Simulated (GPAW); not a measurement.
Consider CaMn2P2 (P-3m1).

```xyz
5
Lattice="3.7946 0.0000 0.0000 -1.8973 3.2862 0.0000 0.0000 0.0000 6.7817" Properties=species:S:1:pos:R:3 pbc="T T T"
Mn    1.8973    1.0954    2.5998
Mn    0.0000    2.1908    4.1820
Ca    0.0000    0.0000    0.0000
P     0.0000    2.1908    1.9124
P     1.8973    1.0954    4.8693
```

Absorber: atom 4, with 1 Mn at 2.27 Å and 3 Mn at 2.30 Å (4-fold, site symmetry 3m). Method: GPAW, LDA, excited-electron core hole (neutral cell), 15-atom cell with 6.6 Å between holes, 4×4×3 k points, dipole transitions, Gaussian full width 0.9 eV up to 4 eV, rising linearly to 3.5 eV at 25 eV.

Q: What does the P K edge look like?

Main maxima up to 24 eV above the zero (height): 1.3 eV (1.19), 5.0 eV (1.32), 7.7 eV (1.62) and 16.2 eV (0.97). A K edge sees empty p states on the absorber. The total-energy difference is 2130.57 eV. The functional leaves an error in such absolute values: in the free atom LDA prices this hole 8.5 eV below PBE (computed apart), and PBE is itself good to a few eV.

The P K spectrum (energy from the lowest empty level; intensity scaled to a mean of 1 over the first 20 eV; polarised curves are means over the symmetry-equivalent atoms):

```csv
E (eV),isotropic,ε ⊥ c,ε ∥ c
-2.0,0.00,0.00,0.00
-1.5,0.00,0.00,0.00
-1.0,0.00,0.00,0.00
-0.5,0.05,0.04,0.06
0.0,0.34,0.31,0.42
0.5,0.82,0.74,0.97
1.0,1.12,1.17,1.01
1.5,1.15,1.31,0.81
2.0,0.90,1.08,0.52
2.5,0.87,0.98,0.66
3.0,0.89,0.73,1.22
3.5,1.03,0.80,1.49
4.0,1.11,1.03,1.27
4.5,1.20,1.21,1.18
5.0,1.32,1.37,1.22
5.5,1.14,1.18,1.04
6.0,0.89,0.92,0.85
6.5,1.04,1.05,1.03
7.0,1.37,1.36,1.41
7.5,1.60,1.52,1.74
8.0,1.59,1.48,1.82
8.5,1.45,1.40,1.56
9.0,1.31,1.36,1.22
9.5,1.20,1.30,1.00
10.0,1.08,1.17,0.89
10.5,0.95,1.01,0.83
11.0,0.87,0.88,0.83
11.5,0.85,0.84,0.88
12.0,0.85,0.82,0.90
12.5,0.80,0.77,0.85
13.0,0.73,0.70,0.79
13.5,0.69,0.65,0.78
14.0,0.72,0.68,0.80
14.5,0.79,0.79,0.81
15.0,0.88,0.92,0.80
15.5,0.94,1.02,0.78
16.0,0.97,1.06,0.78
16.5,0.96,1.05,0.80
17.0,0.94,1.00,0.83
17.5,0.91,0.93,0.85
18.0,0.88,0.88,0.87
18.5,0.85,0.85,0.87
19.0,0.83,0.82,0.86
19.5,0.81,0.79,0.84
20.0,0.79,0.77,0.82
20.5,0.77,0.74,0.82
21.0,0.76,0.73,0.83
21.5,0.76,0.72,0.85
22.0,0.77,0.71,0.88
22.5,0.77,0.71,0.90
23.0,0.77,0.70,0.91
23.5,0.76,0.69,0.91
24.0,0.75,0.68,0.90
24.5,0.74,0.67,0.89
25.0,0.73,0.66,0.88
25.5,0.73,0.66,0.86
26.0,0.73,0.68,0.84
26.5,0.74,0.70,0.81
27.0,0.76,0.74,0.79
27.5,0.78,0.80,0.76
28.0,0.82,0.86,0.73
28.5,0.85,0.92,0.71
29.0,0.88,0.98,0.70
29.5,0.91,1.02,0.69
30.0,0.93,1.06,0.68
30.5,0.95,1.08,0.69
31.0,0.96,1.08,0.71
31.5,0.95,1.07,0.73
32.0,0.94,1.04,0.76
```

The hole lies in one spin channel, while the script sums the empty states of both and takes the lower zero; where the two channels are split, this blurs and shifts the curve. The spins start ferromagnetically in a simple order, which needn't be the measured one; gap and edge can depend on it. The mesh is coarse (0.31 Å⁻¹ between points), so small maxima may be mesh ripples. Lifetime broadening is put in by hand, and intensities beyond about 20 eV depend on it and on the partial waves; weight that the partial waves miss at high energy is lost. The structure is a computed Materials Project entry and may be a hypothetical form.

Wall times of the underlying runs (GPAW, LDA, spin-polarised, CaMn2P2, cutoff 430 eV), all on 4 MPI ranks of Arm Neoverse V2, shared host:

| run | atoms | k-mesh | spectrum's k-mesh | empty bands | core hole | wall time |
| --- | --- | --- | --- | --- | --- | --- |
| SCF | 5 | 8×8×4 | – | – | – | 56 s |
| core-level spectrum | 15 | 3×3×3 | 4×4×3 | 183 | XCH | 8 min |

[Banner, clock and machine lines of the logs are left out without a mark of their own.]

[Logs are printed without paths, hosts, clocks, repeated set-up lines and the standing remarks that a program may print on its own settings, such as how far it seeks lower states.]

[Hosts, paths, dates, database ids (printed as entryN), source tags and the programs' standing remarks are cut or masked in the printed files.]

[Lists of maxima count a maximum above −3 eV only where it reaches 4 % of the highest in the window and stands out from its surroundings by 2 % of it (1.5 % where it reaches 55 %); shoulders and weaker maxima are passed over, and of the rest the first, up to two pre-edge ones and the few strongest are named.]
